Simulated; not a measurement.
## NaFeO2: easy axis and its convergence

Spin–orbit coupling ties the moments of NaFeO2 to the lattice. Along which direction, and how strongly?

Calculated with an electronic-structure code; PBEsol with U = 4.5 eV on Fe d; plane-wave spin-polarised DFT, collinear, default PAW files, self-consistent single point.

The database entry behind the starting cell differs from later determinations by our own check (an axis about 1.0 % short against later determinations), so it need not match the best structure at ambient conditions.

In doubt: with these light elements the anisotropy can lie near the numerical noise (step 3), which bears on the anisotropy.

## (1) Set-up

Symmetry: R-3m, No. 166, trigonal system. The conventional cell has a = 3.019 Å, b = 3.019 Å, c = 15.934 Å, α = 90.00°, β = 90.00°, γ = 120.00°. Nearest to Na lie 6 O at 2.49 Å. Fe has 6 O at 1.95 Å nearest. Nearest to O lie 3 Fe at 1.95 Å and 3 Na at 2.49 Å. Farther neighbours and most contacts between anions are not listed.

## (2) Self-consistent state

The anisotropy is taken about the antiferromagnetic state from the start «antiferro q=(0,0,1/2) +−», the lowest with moments of 4 typed orders that finished; other orders were not tried. Wavevectors q are in fractions of the reciprocal vectors of the smallest cell of the crystal, not of the conventional one.

File input.yaml:

```yaml
crystal:
  lattice:
    - [1.5093688722, 0.8714345246, 5.311356463]
    - [-1.5093688722, 0.8714345246, 5.311356463]
    - [0.0, -3.4857380986, 10.622712926]
  atoms:
    - { symbol: Na, position: [0.0, 0.0, 0.0] }
    - { symbol: Na, position: [0.0, 0.0, 0.5] }
    - { symbol: Fe, position: [0.5, 0.5, 0.25], spin: 4.0 }
    - { symbol: Fe, position: [0.5, 0.5, 0.75], spin: -4.0 }
    - { symbol: O, position: [0.778, 0.778, 0.389] }
    - { symbol: O, position: [0.778, 0.778, 0.889] }
    - { symbol: O, position: [0.222, 0.222, 0.111] }
    - { symbol: O, position: [0.222, 0.222, 0.611] }
magnetization:
  spin_polarized: true
kpoints:
  mp_grid: { grid: [10, 10, 5] }
hamiltonian:
  xc: pbesol
  hubbard: { sites: [{ species: Fe, l: d, u_eff: 4.5 }] }
scf:
  occupations: { method: fermi_dirac, width: 0.05 }
  lower_state_search: "off"
checkpoint:
  write: ground.run
  compress: false
  write_wavefunctions: false
  write_every: 100000
```

Launch:

```
$ dft run input.yaml --threads 4 --pin off --max-ram 8192MiB --backend cpu --events-out ev --progress --plain --runs-dir out
```

Numbers of over 12 decimals in the logs are rounded to 6 here.

Log:

```text
basis.fft_grid_basis auto: the FFT boxes are laid along the combinations [[1, -1, 0], [0, 1, 0], [-1, -1, 1]] of the cell's own vectors, 3.019, 5.590 and 5.229 Å long. The dense box has 24×40×36 points. Along the cell's own vectors, as sized, it would have 40×40×75, 3.47 times as many. Of the 4 symmetry operations that the crystal satisfies within crystal.symmetry.tolerance (time reversal apart; of a slab, those that [...]
Na: projections on atomic orbitals take those of the free atom [He] 2s2 2p6 3s1, of charge +0.00 (hamiltonian.pseudopotentials.projection_atoms); the dataset's partial waves leave at most 1.8e-8 of an orbital's norm unspanned inside its sphere
Fe: projections on atomic orbitals take those of the free atom [Ne] 3s2 3p6 3d6 4s2, of charge +0.00 (hamiltonian.pseudopotentials.projection_atoms); the dataset's partial waves leave at most 1.1e-6 of an orbital's norm unspanned inside its sphere
O: projections on atomic orbitals take those of the free atom [He] 2s2 2p4, of charge +0.00 (hamiltonian.pseudopotentials.projection_atoms); the dataset's partial waves leave at most 1.9e-8 of an orbital's norm unspanned inside its sphere
Engine: dft, aarch64-unknown-linux-gnu
Pseudopotentials: kind: paw
Pseudopotential: Na, paw, valence charge 9, recommended cutoff 420 eV (normal), Na.paw
Pseudopotential: Fe, paw, valence charge 16, recommended cutoff 420 eV (normal), Fe.paw
Pseudopotential: O, paw, valence charge 6, recommended cutoff 420 eV (normal), O.paw
Functional definition: PBEsol
  exchange = pbesol_x
  correlation = pbesol_c
Crystal: 8 atoms, lattice volume = 83.833 Å³
Basis set: ecut = 420 eV, 1629 PW (Γ), FFT grids on a1−a2, a2, −a1−a2+a3
Bands: 50, of which v1, the nominal top of the filled ones, is band 37 counted from 1 (36 counted from 0)
Symmetry: 4 space group operations
Space group: C2/m (ITA 12), of the structure as read, at distance tolerance 4.4e-5 Å
Magnetic group: BNS 12.63 (UNI 70), of the structure as read, at distance tolerance 4.4e-5 Å
k-points: 141 of 500
Non-local potential: Na, projectors of the file, l = 0: 3, l = 1: 2, l = 2: 1
Non-local potential: Fe, projectors of the file, l = 0: 3, l = 1: 2, l = 2: 3, l = 3: 1
Non-local potential: O, projectors of the file, l = 0: 2, l = 1: 2, l = 2: 1
PAW form: soft (Blöchl's): semilocal exchange-correlation on the pseudo side does not see the compensation charge
PAW frozen core: Na, regenerated for the run's functional, and the local potential with it (the file was generated under x = pbe(κ = 0.804, μ = 0.219515), c = pbe(β = 0.066725))
PAW frozen core: Fe, regenerated for the run's functional, and the local potential with it (the file was generated under x = pbe(κ = 0.804, μ = 0.219515), c = pbe(β = 0.066725))
PAW frozen core: O, regenerated for the run's functional, and the local potential with it (the file was generated under x = pbe(κ = 0.804, μ = 0.219515), c = pbe(β = 0.066725))
PAW one-centre angular grid: Na, 110 points (default); XC on 64 Gauss nodes
PAW one-centre angular grid: Fe, 590 points (default); XC on 64 Gauss nodes
PAW one-centre angular grid: O, 110 points (default); XC on 64 Gauss nodes
Initial density: superposition of atomic densities (chi_scale 0.1, normalization cell, long waves kept (reshape's long-wave potential 0.18 eV rms))
Starting moments: Σ|m| = 8 μB on 2 of 8 sites
Starting magnetic order: antiferromagnet; a translation exchanges its spin sublattices: spin-degenerate at every k-point
Initial wavefunctions: pseudopotential atomic-orbital guess
Functional: x = pbesol(κ = 0.804, μ = 0.123457), c = pbesol(β = 0.046)
SCF iter   1: F=—  HF=-14089.993891 eV  |F-HF|=—  |Δ(HF+E_count)|=         —  Δρ=5.82e-2 (↑5.82e-2 ↓5.82e-2)  dr2=5.16e0  dr2_m=1.09e0  M=0.000 μB ∫|m|=8.298 μB  β_m=0.30  ethr=3.10e-3  ⟨swp⟩=5.9  Hψ=24433  notcnv=0  defer=80
preconditioner: auto → Resta (q_TF=auto, 2.672 Å⁻¹)  ε∞=4.0  [insulator: Δε(μ)=0.384 eV  Ē_g=17.308 eV  σ=0.050 eV  W_gap=0.95  n_scr=28 (ndim 8)  ℏωp=29.8 eV  f_vac=0.000  D(μ)=0.09/eV (n_scr^D=0)  ε∞_Penn≈4.0]
spin=Collinear: Resta preconditioning applied to the charge; magnetization (m = ρ↑ − ρ↓) channel mixes plain (no charge-response kernel on spin).
SCF iter   2: F=—  HF=-14089.157040 eV  |F-HF|=—  |Δ(HF+E_count)|=   8.37e-1  Δρ=4.44e-2 (↑4.44e-2 ↓4.44e-2)  dr2=2.00e0  dr2_m=1.13e0  M=0.000 μB ∫|m|=8.792 μB  β_m=0.30  ethr=3.10e-3  ⟨swp⟩=3.0  Hψ=14100  notcnv=0  defer=603
Mixer restart at iter 2: flushing history
spin-set hold released at iteration 2 (the charge has settled, or the pull on large starting moments outlasts its swing): the magnetisation degrees of freedom join the quasi-Newton model from the next iteration; the mixer history was flushed
SCF iter   3: F=—  HF=-14089.047152 eV  |F-HF|=—  |Δ(HF+E_count)|=   1.10e-1  Δρ=3.16e-2 (↑3.16e-2 ↓3.16e-2)  dr2=1.04e0  dr2_m=5.77e-1  M=0.000 μB ∫|m|=8.803 μB  β_m=0.65  ethr=2.70e-3  ⟨swp⟩=2.0  Hψ=8095  notcnv=0  defer=603
SCF iter   4: F=—  HF=-14088.979344 eV  |F-HF|=—  |Δ(HF+E_count)|=   6.78e-2  Δρ=4.66e-3 (↑4.66e-3 ↓4.66e-3)  dr2=6.29e-2  dr2_m=2.07e-3  M=0.000 μB ∫|m|=8.901 μB  β_m=0.65  ethr=1.40e-3  ⟨swp⟩=2.7  Hψ=12268  notcnv=0  defer=582
SCF iter   5: F=—  HF=-14088.975129 eV  |F-HF|=—  |Δ(HF+E_count)|=   4.22e-3  Δρ=3.91e-3 (↑3.91e-3 ↓3.91e-3)  dr2=2.80e-2  dr2_m=3.34e-3  M=0.000 μB ∫|m|=8.847 μB  β_m=0.60  ethr=8.51e-5  ⟨swp⟩=2.1  Hψ=13366  notcnv=0  defer=803
SCF iter   6: F=—  HF=-14088.972834 eV  |F-HF|=—  |Δ(HF+E_count)|=   2.29e-3  Δρ=1.59e-3 (↑1.59e-3 ↓1.59e-3)  dr2=4.53e-3  dr2_m=5.64e-4  M=0.000 μB ∫|m|=8.866 μB  β_m=0.78  ethr=3.78e-5  ⟨swp⟩=2.3  Hψ=9491  notcnv=0  defer=811
SCF iter   7: F=—  HF=-14088.973228 eV  |F-HF|=—  |Δ(HF+E_count)|=   3.93e-4  Δρ=5.85e-4 (↑5.85e-4 ↓5.85e-4)  dr2=6.36e-4  dr2_m=6.72e-5  M=0.000 μB ∫|m|=8.871 μB  β_m=0.75  ethr=6.12e-6  ⟨swp⟩=2.0  Hψ=10030  notcnv=0  defer=811
SCF iter   8: F=—  HF=-14088.973219 eV  |F-HF|=—  |Δ(HF+E_count)|=   8.66e-6  Δρ=9.35e-5 (↑9.35e-5 ↓9.35e-5)  dr2=1.77e-5  dr2_m=1.98e-6  M=0.000 μB ∫|m|=8.875 μB  β_m=0.79  ethr=8.59e-7  ⟨swp⟩=2.0  Hψ=9063  notcnv=0  defer=811
SCF iter   9: F=—  HF=-14088.973234 eV  |F-HF|=—  |Δ(HF+E_count)|=   1.54e-5  Δρ=5.28e-5 (↑5.28e-5 ↓5.28e-5)  dr2=5.68e-6  dr2_m=4.42e-7  M=0.000 μB ∫|m|=8.876 μB  β_m=0.89  ethr=2.40e-8  ⟨swp⟩=2.0  Hψ=10004  notcnv=0  defer=811
SCF iter  10: F=—  HF=-14088.973235 eV  |F-HF|=—  |Δ(HF+E_count)|=   1.18e-6  Δρ=6.30e-6 (↑6.30e-6 ↓6.30e-6)  dr2=1.86e-7  dr2_m=1.12e-9  M=0.000 μB ∫|m|=8.875 μB  β_m=0.95  ethr=7.67e-9  ⟨swp⟩=2.0  Hψ=8634  notcnv=0  defer=811
SCF iter  11: F=-14088.973235 eV  HF=-14088.973235 eV  |F-HF|=3.96e-8  |Δ(HF+E_count)|=   5.91e-8  Δρ=4.86e-6 (↑4.86e-6 ↓4.86e-6)  dr2=6.58e-8  dr2_m=1.95e-9  M=0.000 μB ∫|m|=8.875 μB  ethr=1.35e-10  ⟨swp⟩=2.0  Hψ=12831  notcnv=0
SCF 1 converged in 11 iterations: F = -14088.973235 eV  dr2 = 6.58e-8
[...]
SCF converged after 11 iterations
Magnetization: 0.0000 μB (37.0000 up, 37.0000 down)
Absolute magnetization: 8.8827 μB (∫|ρ↑−ρ↓|, with the PAW one-centre terms)
Spin contamination: 4.8306 ħ² per cell (⟨S²⟩ above its minimum at these occupations)
Per-site moments (μB) at R_I (Å): [(1.327773236729862e-16, 1.025844), (-1.3800197342299703e-16, 1.025844), (3.826254, 0.805692), (-3.826254, 0.805692), (0.083465, 0.805692), (-0.083465, 0.805692), (0.083465, 0.805692), (-0.083465, 0.805692)]
Free energy (F): -14088.973235 eV
Harris-Foulkes:  -14088.973235 eV  (|F-HF|=3.96e-8)
Internal energy: -14088.973235 eV  (E = F + TS)
E sigma→0 (E₀):  -14088.973235 eV
Entropy (-TS):   -0.000000 eV (-0.000 meV/atom)
Fermi energy:    10.672139 eV
--- Per-component energies (eV) ---
  E_band       = -1057.187418
  E_kinetic    = 1624.254708
  E_local      = -9539.863401  (includes V_loc(G=0)·N_el)
  E_nonlocal   = 879.753730
  E_hartree    = 3791.102994
  E_xc         = -601.059044
  E_vxc        = -774.425833  (∫ρ·V_xc dr)
  E_hubbard    = 3.222606  (on-site DFT+U / exact-exchange correction)
  E_vhub       = -19.875839  (the Hubbard potential's part of the band-sum identity)
  E_paw        = -3785.604327  (= ΣΔE_a)
  E_vpaw       = -809.227777  (= ΣTr[D̂ρ^β])
  E_aug_tail   = 0.011924  (compensation charges beyond the density's cutoff)
  E_ewald      = -6461.401368
  E_core_change = 0.608943  (= ΣΔE_core)
  E_smearing   = -0.000000  (= −TS)
  E_closure    = 0.000000  (closes the sum)
  Σ components = -14088.973235   (vs F -14088.973235, Δ=0.00e0)
Occupation matrices written to <dir>
```

Run time: 8.4 s. Hardware: 4 threads of Arm Neoverse V2, shared host; peak memory 1.1 GiB; 31 s of CPU time.

In the SCF lines HF is the Harris–Foulkes energy and dr2 the Hartree energy of the density residual, in eV; the loop may stop once dr2 is under the threshold and the program's other checks hold. Hψ counts applications of the Hamiltonian.

Site moment by atom:

```
atom  site moment (μB)
 Na1              0.00
 Na2              0.00
 Fe3              3.83
 Fe4             -3.83
  O5              0.08
  O6             -0.08
  O7              0.08
  O8             -0.08
```

## (3) Anisotropy on a 8×8×4 mesh

Without spin–orbit coupling the computed energy does not depend on the moments' direction. This run adds it in second variation and turns the moments along several directions.

input.yaml, the sections that differ from step 2:

```yaml
crystal:
  lattice:
    - [1.5093688722, 0.8714345246, 5.311356463]
    - [-1.5093688722, 0.8714345246, 5.311356463]
    - [0.0, -3.4857380986, 10.622712926]
  atoms:
    - { symbol: Na, position: [0.0, 0.0, 0.0] }
    - { symbol: Na, position: [0.0, 0.0, 0.5] }
    - { symbol: Fe, position: [0.5, 0.5, 0.25], spin: 3.8 }
    - { symbol: Fe, position: [0.5, 0.5, 0.75], spin: -3.8 }
    - { symbol: O, position: [0.778, 0.778, 0.389] }
    - { symbol: O, position: [0.778, 0.778, 0.889] }
    - { symbol: O, position: [0.222, 0.222, 0.111] }
    - { symbol: O, position: [0.222, 0.222, 0.611] }
output:
  eigenstates:
    nscf_kmesh: { grid: [8, 8, 4] }
    top_band: c74
    magnetocrystalline_anisotropy: {}
checkpoint:
  read: ground.run
# magnetization, kpoints, hamiltonian, scf: as in step 2
```

Log:

```text
Warning: checkpoint.read: spin seed differs: saved …, current …; the loaded state replaces the seed-built initial guess (but the starting_ns of a DFT+U solve that opens without the state's occupation matrices), so the run may converge into the producing seed's basin, or, where the symmetry group that follows from this deck's starting moments and starting_ns does not hold the saved magnetisation, lose that magnetisation at its first build. Where atoms have moved since the state was saved, this difference can also decide whether moments are moved with them. A self-consistent run of this deck without the state starts from its starting moments and, under a DFT+U term, its starting_ns
[...]
Crystal: 8 atoms, lattice volume = 83.833 Å³
Basis set: ecut = 420 eV, 1629 PW (Γ), FFT grids on a1−a2, a2, −a1−a2+a3
Bands: 49, of which v1, the nominal top of the filled ones, is band 37 counted from 1 (36 counted from 0)
Symmetry: 4 space group operations
[...]
k-points: 141 of 500
[...]
Stability of the state it starts from, as read at its close in the collinear treatment: not read negative (Ritz values of 1 − χ₀K, real part plus size of imaginary part, from 0.89 to 0.93, by its mixing steps under the symmetry group of the SCF that read it); its run was given moments
Starting moments: Σ|m| = 7.6 μB on 2 of 8 sites; this step starts from the density that it was given
[...]
the translation (0, 0, 0.5) carries every atom to within crystal.symmetry.tolerance of an atom of its element with the starting moment reversed, but both spin channels are solved: the run starts from a saved state that isn't shown to keep it, or this solve from the single point that its walk made first
iter 1 solved again at ethr=6.74e-8 eV; its pass at ethr=3.10e-3 eV (dr2=4.98e-5 eV) is discarded
[...]
SCF iter   2: F=-14088.973235 eV  HF=-14088.973235 eV  |F-HF|=4.77e-10  |Δ(HF+E_count)|=   4.30e-8  Δρ=1.70e-6 (↑1.70e-6 ↓1.70e-6)  dr2=1.49e-8  dr2_m=1.05e-10  M=0.000 μB ∫|m|=8.875 μB  ethr=9.24e-11  ⟨swp⟩=6.0  Hψ=43760  notcnv=0
SCF 1 converged in 2 iterations: F = -14088.973235 eV  dr2 = 1.49e-8
[...]
NSCF: frozen V_eff on 78 k-points
Magnetocrystalline anisotropy: 0 of 78 k-points coupled
Magnetocrystalline anisotropy: 64 of 78 k-points coupled
Magnetocrystalline anisotropy: 78 of 78 k-points coupled
SCF converged after 2 iterations
Magnetization: 0.0000 μB (37.0000 up, 37.0000 down)
Absolute magnetization: 8.8828 μB (∫|ρ↑−ρ↓|, with the PAW one-centre terms)
[...]
Per-site moments (μB) at R_I (Å): [(6.567573676575593e-10, 1.025844), (6.567574120839539e-10, 1.025844), (3.826267, 0.805692), (-3.826267, 0.805692), (0.083464, 0.805692), (-0.083464, 0.805692), (0.083464, 0.805692), (-0.083464, 0.805692)]
Free energy (F): -14088.973235 eV
[...]
Internal energy: -14088.973235 eV  (E = F + TS)
E sigma→0 (E₀):  -14088.973235 eV
Entropy (-TS):   -0.000000 eV (-0.000 meV/atom)
Fermi energy:    10.672206 eV
[...]
--- Band table (eV; the first three rows and the last of 282) ---
  k-point 0 ↑: bands = [... 33 lower, 8.0615, 8.0707, 9.3568, 9.5099, 11.6443, 11.9515, 12.1125, 12.5091, ... 8 higher]
  k-point 1 ↑: bands = [... 33 lower, 7.9195, 8.0066, 9.1800, 9.6619, 11.6517, 12.0245, 12.0519, 12.8817, ... 8 higher]
  k-point 2 ↑: bands = [... 33 lower, 7.9650, 8.3655, 8.6583, 9.8885, 11.6111, 11.9416, 12.1308, 12.8181, ... 8 higher]
  k-point 140 ↓: bands = [... 33 lower, 7.7701, 8.0517, 8.8533, 9.9019, 11.5487, 11.9396, 12.0827, 12.7151, ... 8 higher]
Occupation matrices written to <dir>
```

Wall time 59 s (4 threads); peak memory 1.3 GiB.

Numbers from this step:

```yaml
free_energy: -14088.9732 eV
gap_by_band_count: 1.579 eV
symmetry_operations: 4
final_state: antiferromagnetic
electrons_in_the_hubbard_shells: 5.849, 5.849 electrons
kernel_scale: 1.023
goldstone_residual: 0.008509
```

Force theorem, second variation; meV a cell from the first direction. Anisotropy, by row:

```
  x        y       z  energy (meV)  energy tetrahedra (meV)  beyond first order (meV)  on atom Na1 (meV)  on atom Na2 (meV)  on atom Fe3 (meV)  on atom Fe4 (meV)  on atom O5 (meV)
  0   0.1619  0.9868             0                        0                   0.01491                  0                  0                  0                  0                 0
  0  -0.9868  0.1619       -0.7752                  -0.7752                   0.01865            1.33e-5            1.33e-5            -0.3882            -0.3882          0.009687
  1        0       0       -0.5549                  -0.5549                   0.01372            4.16e-4            4.16e-4            -0.2622            -0.2622           8.98e-4
  0  -0.5833  0.8123       -0.1983                  -0.1983                   0.01673           -1.24e-4           -1.24e-4            -0.1088            -0.1088          0.009201
  0   0.8123  0.5833       -0.5619                  -0.5619                   0.01708            1.39e-4            1.39e-4            -0.2758            -0.2758           4.03e-4
0.8  -0.4154   0.433       -0.4842                  -0.4842                   0.01595            2.21e-4            2.21e-4            -0.2316            -0.2316          0.004457
```

Energies count from the first direction. A cell here is the cell of the run, with 8 atoms. «Beyond first order» is the run's estimate of what its approximation leaves out. The last columns give the parts found on single atoms (the first five of 8), which need not add up to the whole.

The directions spread over 0.775 meV a cell, the easiest of those tried, (0.00, -0.99, 0.16), lying 81° from the conventional c axis. The largest of the run's measures of uncertainty (scatter between sub-meshes where computed, gap between the sums, terms beyond first order) is 0.0187 meV.

(Continued in part 2 of 2.)

[Logs and program files are shortened in this print: banners, set-up blocks, solver, clock and traceback lines can be left out without a mark of their own.]

[Logs are printed without paths, hosts, clocks, repeated set-up lines and the standing remarks that a program may print on its own settings, such as how far it seeks lower states.]

[Hosts, paths, dates, database ids (printed as entryN), source tags and the programs' standing remarks are cut or masked in the printed files.]

[Where a cell is said to come from a database of computed structures, the database is the Materials Project.]
